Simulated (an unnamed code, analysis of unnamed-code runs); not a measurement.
# V_i (tetrahedral) in Si (Fd-3m): charge-transition levels and formation energies

Aim: at which Fermi levels does V_i (tetrahedral) in Si (Fd-3m) change its charge? The model is a cell of 64 host atoms with 1 V put in.

Method: place-levels on PBE runs: charge-transition levels and formation energies with image-charge correction and potential alignment at the atomic sites, in the unnamed code.

The experiments to compare with:

For Si, diamond cubic (unstructured n-type silicon wafer, reference for black silicon, 300 K), “Enhanced near-infrared absorber: two-step fabricated structured black silicon and its device application” (2018, pmc:6179974) gives, by absorptance spectroscopy with Tauc analysis: band gap (indirect optical gap from Tauc plot of Kubelka-Munk function) 1.12 eV [Extrapolated Tauc tangent of Kubelka-Munk function at room temperature; phonon-assisted …].

### Step 1. Set-up

The cell holds 65 atoms: 64 Si and 1 V. Its edges and angles: a = 10.940 Å, b = 10.940 Å, c = 10.940 Å, α = 90.0°, β = 90.0°, γ = 90.0°. It derives from Si (space group Fd-3m). Nearest the centre at fractional (0.500, 0.500, 0.750): V65 at 0.00 Å, Si31 at 2.37 Å, Si46 at 2.37 Å, Si61 at 2.37 Å, Si16 at 2.37 Å, Si49 at 2.73 Å, Si27 at 2.73 Å, Si42 at 2.73 Å.

Screening for the image-charge correction: ε∞ = 12.98, ε0 = 12.98, from a response run on this crystal (DFPT, PBE) at that run's own cell.

The cell's shortest repeat is 10.9 Å.

### Step 2. The runs of each charge state

Levels follow from differences of total energies between charge states, each relaxed by itself.

Each atom starts 0.05 Å or so off its site in a random direction: a symmetric start keeps its symmetry, and would miss off-centre moves and Jahn–Teller distortions. Forces are taken at the zone centre alone. The cell holds 1 electron fewer than the neutral one, with a uniform background that keeps it neutral on the whole.

The sampling was tested on the host first: at the k-points planned (1x1x1 Gamma-centred) its energy lies 0.104 eV an atom from the dense-mesh value, so the final energies take a denser sampling.

One of the inputs; charge, spin and start change from state to state.

Input file qp1_M0.relax_smeared/input.yaml:

```yaml
crystal:
  lattice:
    - [10.93964194, 0.0, 0.0]
    - [0.0, 10.93964194, 0.0]
    - [0.0, 0.0, 10.93964194]
  atoms:
    - { symbol: Si, position: [0.0, 0.0, 0.0] }
    - { symbol: Si, position: [0.0, 0.25, 0.25] }
[... 5 atom lines left out ...]
    - { symbol: Si, position: [0.375, 0.375, 0.125] }
[... 5 atom lines left out ...]
    - { symbol: Si, position: [0.125, 0.375, 0.875] }
    - { symbol: Si, position: [0.375, 0.125, 0.875] }
    - { symbol: Si, position: [0.375, 0.375, 0.625] }
[... 10 atom lines left out ...]
    - { symbol: Si, position: [0.25, 0.5, 0.75] }
[... 1 atom line left out ...]
    - { symbol: Si, position: [0.125, 0.625, 0.625] }
[... 1 atom line left out ...]
    - { symbol: Si, position: [0.375, 0.625, 0.875] }
[... 10 atom lines left out ...]
    - { symbol: Si, position: [0.5, 0.25, 0.75] }
[... 2 atom lines left out ...]
    - { symbol: Si, position: [0.625, 0.125, 0.625] }
    - { symbol: Si, position: [0.625, 0.375, 0.875] }
[... 1 atom line left out ...]
    - { symbol: Si, position: [0.875, 0.375, 0.625] }
    - { symbol: Si, position: [0.5, 0.5, 0.0] }
[... 3 atom lines left out ...]
    - { symbol: Si, position: [0.625, 0.625, 0.125] }
[... 3 atom lines left out ...]
    - { symbol: Si, position: [0.5, 0.5, 0.5] }
    - { symbol: Si, position: [0.5, 0.75, 0.75] }
    - { symbol: Si, position: [0.75, 0.5, 0.75] }
[... 1 atom line left out ...]
    - { symbol: Si, position: [0.625, 0.625, 0.625] }
    - { symbol: Si, position: [0.625, 0.875, 0.875] }
    - { symbol: Si, position: [0.875, 0.625, 0.875] }
[... 1 atom line left out ...]
    - { symbol: V, position: [0.5, 0.5, 0.750332] }
  host:
    repeats: [2, 2, 2]
    atoms:
      - { symbol: Si, position: [0.0, 0.0, 0.0] }
      - { symbol: Si, position: [0.0, 0.5, 0.5] }
      # ... 6 more atoms of the perfect host
total_charge: 1
basis:
  ecutwfc: 420
  xc_grid: 2
hamiltonian:
  xc: pbe
kpoints:
  mp_grid: { grid: [1, 1, 1] }
magnetization:
  spin_polarized: true
  initial_magnetization: 0
  spin_locking: { lock_magnetization: hard }
scf:
  occupations: { method: fermi_dirac, width: 0.01 }
  max_iter: 100
output:
  forces: true
  charged_corrections:
    epsilon: 12.98
    static_epsilon: 12.98
    defect_position: [0.5, 0.5, 0.750332]
relax:
  f_tol: 0.01
  max_steps: 80
  random_displacement: { amplitude: 0.05, seed: 1979 }
checkpoint:
  write: "../qp1_M0.relax_smeared.run"
  compress: false
  write_wavefunctions: true
  write_every: 100000
```

Started as:

```
dft run input.yaml --threads 4 --pin off --max-ram 8478MiB --backend cpu --events-out ev --progress --plain --runs-dir out
```

Defect states can disperse in a cell of this size, so the energy is taken again at a 2×2×2 shifted mesh, on the relaxed structure.

The run of this state that the levels use, under PBE:

Input file qp1_M0.point/input.yaml:

```yaml
crystal:
  checkpoint: "../qp1_M0.relax_smeared.run"
  host: checkpoint
total_charge: 1
basis:
  ecutwfc: 420
  xc_grid: 2
hamiltonian:
  xc: pbe
kpoints:
  mp_grid: { grid: [2, 2, 2], shift: [0.5, 0.5, 0.5] }
magnetization:
  spin_polarized: true
  initial_magnetization: 0
  spin_locking: { lock_magnetization: hard }
scf:
  occupations: { method: fermi_dirac, width: 0.01 }
  max_iter: 100
output:
  forces: true
  eigenvalues: true
  charged_corrections:
    epsilon: 12.98
    static_epsilon: 12.98
    defect_position: [0.5, 0.5, 0.750332]
  eigenstates: { localisation: true }
  populations: true
  band_densities: [{ bands: [v1, v1] }, { bands: [c1, c1] }]
  write_density: true
  write_potential: true
  volumetric_format: npy
  elf: true
checkpoint:
  read: "../qp1_M0.relax_smeared.run"
  write: "../qp1_M0.point.run"
  compress: false
  write_wavefunctions: false
  write_every: 100000
```

Relaxations under PBE at the zone centre alone; times on 4 threads of Arm Neoverse V2, shared host:

```
charge  moment (μB)  occupations    outcome  steps  largest displacement against the far atoms (Å)     time
     0            1  fermi-dirac  converged     11                                            0.09  3.3 min
    +1            0  fermi-dirac  converged     11                                            0.12     94 s
```

Single points under PBE at a 2×2×2 shifted mesh; times on 4 threads of Arm Neoverse V2, shared host:

```csv
charge,moment (μB),occupations,outcome,time
0,1,fermi-dirac,converged,4.5 min
+1,0,fermi-dirac,converged,33 min
```

Distances (Å) from V65 to the nearest atoms after relaxation with PBE:

| charge | moment (μB) | 1. | 2. | 3. | 4. | 5. | 6. |
| --- | --- | --- | --- | --- | --- | --- | --- |
| 0 | 1 | Si 2.41 | Si 2.41 | Si 2.41 | Si 2.45 | Si 2.72 | Si 2.72 |
| +1 | 0 | Si 2.42 | Si 2.42 | Si 2.42 | Si 2.45 | Si 2.70 | Si 2.70 |

### Step 3. Levels against the band edges, PBE

A charged cell interacts with its images and the background, and its potential has another zero than the host's. place-levels removes the first by a point-charge model, screened by the static dielectric constant since the ions have relaxed around the charge, and the second by comparing potentials at atoms far from the defect.

The host is a run of the defect-free crystal in the same cutoffs, grids and k-points, so that basis and sampling errors cancel in part in the differences. Its band edges come from a run of the primitive cell that searches the zone for them. Chemical potentials are energies per atom of V (bcc), run with the same functional and cutoff.

Input file levels.point.yaml:

```yaml
host:
  run: host.point.run
  levels_from: { run: edges.point.run }
states: [q0_M1.point.run, qp1_M0.point.run]
geometry_from:
  q0_M1.point.run: q0_M1.relax_smeared.run
  qp1_M0.point.run: qp1_M0.relax_smeared.run
chemical_potentials:
  V:
    energy: -2912.411018
    dataset: "<sha256 of the dataset>"
epsilon: 12.98
static_epsilon: 12.98
vertical:
  - { from: qp1_M0.point.run, to: qp1_M0.point_neutral.run }
```

Started as:

```
dft place-levels levels.point.yaml -- --threads 4 --pin off --max-ram 8478MiB
```

Numbers of over 12 decimals in the logs are rounded to 6 here.

Log:

```text
[... repeated set-up lines and file paths are left out, and long positions are rounded to six places ...]
(+1/0) 0.117 eV above the valence edge, 0.491 eV under the conduction edge
formation energy of charge +1: +1.708 eV with the Fermi level at the valence edge
formation energy of charge 0: +1.825 eV with the Fermi level at the valence edge
vertical +1 to 0: no energy, since no alignment is typed
  the change from vertical[0].from (qp1_M0.point.run) to vertical[0].to (qp1_M0.point_neutral.run): by its potential at epsilon 12.98 it stands at 0.525 0.475 0.766, with an rms radius of about 4.5 Å (2.5 2.5 2.7 Å across the planes of the cell's vectors); [...]
  edges by pbe of host.levels_from (edges.point.run), its mesh sampled to repeats of 34.81 Å (the valence edge +0.283 eV and the conduction edge -0.321 eV from those of the host's own run), gap 0.609 eV; the host is sampled to repeats of 30.94 Å
  the defect's cells are sampled to repeats of 30.94 Å, like sampling
  charge +1: -43608.4739 eV with its correction of +0.322 eV, at epsilon 12.98, aligned at sites: +0.1778 eV, mean over 34 atomic sites at or beyond 5.47 Å from the defect at [0.5000, 0.5000, 0.7503], with +0.000000 for the charge's moments and without [...]
  states[1] (qp1_M0.point.run): levels filled in part (TS 0.001 eV): its energy is of no whole electron's
  charge 0: +0.000 eV for its dipole among its images, +0.001 omitted
  of states[1] (qp1_M0.point.run): it parts from the run at its places by a charge that spreads by about 2.7 Å along one vector (1.9 Å or more is wide), by its potential at epsilon 12.98, taken for that of held ions (one typed too small widens it), where the [...]
  vertical[0].from (qp1_M0.point.run): levels filled in part (TS 0.001 eV): its energy is of no whole electron's
  of vertical[0].from (qp1_M0.point.run): its solution was reached by way of a converged one of higher free energy, in the state of a single point ahead of it or from where its search with frozen cores ended, in this run or in one that it set out from; [...]
```

The job ended after 0.24 s (4 threads of Arm Neoverse V2, shared host).

Levels between the charges placed, in eV above the valence top:

```csv
,gap (eV),(+1/0)
PBE,0.61,0.12
```

Corrections by state:

```csv
charge,moment (μB),image terms and alignment (eV),band filling (eV),ε used,"over the lowest of its charge, as the program ranks them, band filling apart (eV)"
+1,0.0,0.322,-,12.98,0.000
0,1.0,0.000,-,-,0.000
```

The charged structures listed were also run neutral, and place-levels reads from each pair, by the potential or the spins, how wide the charge is by which they differ; that can be the carrier of either run.

| charge | rms radius (Å) | spread where it is widest against the cell (Å) | wide from (Å) | reading |
| --- | --- | --- | --- | --- |
| +1 | 4.5 | 2.71 | 1.89 | wide |

The neutral runs of these pairs need not share the spin of the lowest neutral state, and very wide values only mean spread over the cell.

From the program's caveats on the states, each cut to its opening words:

- charge +1: it parts from the run at its places by a charge that spreads by about 2.7 Å along one vector (1.9 Å or more is wide), by its potential at epsilon 12.98, taken [...]
- charge +1: its solution was reached by way of a converged one of higher free energy, in the state of a single point ahead of it or from where its search with frozen cores [...]

Chemical potentials of the elements' reference phases, run alike. Formation energies (elemental references), with the Fermi level at the valence top and at the conduction bottom (gap 0.61 eV):

| charge | at valence top (eV) | at conduction bottom (eV) | correction included (eV) |
| --- | --- | --- | --- |
| +1 | 1.71 | 2.32 | 0.32 |
| 0 | 1.83 | 1.83 | 0.00 |

(Fermi level (eV), lowest formation energy (eV)): (0.00, 1.71), (0.06, 1.76), (0.11, 1.82), (0.17, 1.83), (0.22, 1.83), (0.28, 1.83), (0.33, 1.83), (0.39, 1.83), (0.44, 1.83), (0.50, 1.83), (0.55, 1.83), (0.61, 1.83)

### Step 4. Results

- gap of the host: 0.61 eV (PBE)
- level (plus 1/0): 0.12 eV above the valence top
- lowest of the charges placed, just above the valence top (0.02 eV): +1
- lowest of the charges placed, just below the conduction bottom (0.02 eV): 0
- lowest formation energy at mid-gap of the charges run, elemental references: 1.83 eV

**Reading.** Of the charges placed (0 and +1), the lowest changes at 0.12 eV (+1/0) above the valence top, in a gap of 0.61 eV. (+1/0) lies nearer to a band edge than the share of the finite-size correction in it (0.32 eV), and that correction holds for a localised charge alone. (+1/0) lies 0.12 eV from a band edge, less than the doubt on such levels. Charges above +1 and below 0 were not placed, so these runs say nothing of levels that involve them. States placed: +1 at 0 μB; 0 at 1 μB. Other spin states or structures, where not listed, weren't placed. V is taken at its element; compounds, which aren't counted here, bound the chemical potentials and would shift these formation energies. Keep in mind: PBE makes the gap too small and tends to spread out bound carriers; force components of up to 0.35 eV/Å remain in a run at the final settings.

Comparison with the measured values:

| quantity | measured | PBE |
| --- | --- | --- |
| band gap (least gap of the host) (eV) | 1.12 | 0.61 (-0.51 eV) |

Measured values from pmc:6179974 (2018).

How well it matches: The band gap is off by -0.51 eV: a clear miss. Local and semilocal functionals usually give gaps below the measured ones. An optical gap can lie under the band gap by the exciton's binding. Zero-point and thermal motion shift the measured gap.

[Logs are printed without paths, hosts, clocks, repeated set-up lines and the standing remarks that a program may print on its own settings, such as how far it seeks lower states.]

[Hosts, paths, dates, database ids (printed as entryN), source tags and the programs' standing remarks are cut or masked in the printed files.]

[Where a table of states has a column of steps, it counts the stored structures, which are thinned; the runs took as many ionic steps or more.]

[A defect's name tells the site on which it was built; relaxed atoms can leave that site.]

[For some hosts the program warned that the k-mesh of the response run may be too coarse for force constants and the static dielectric constant; such warnings are not shown here.]
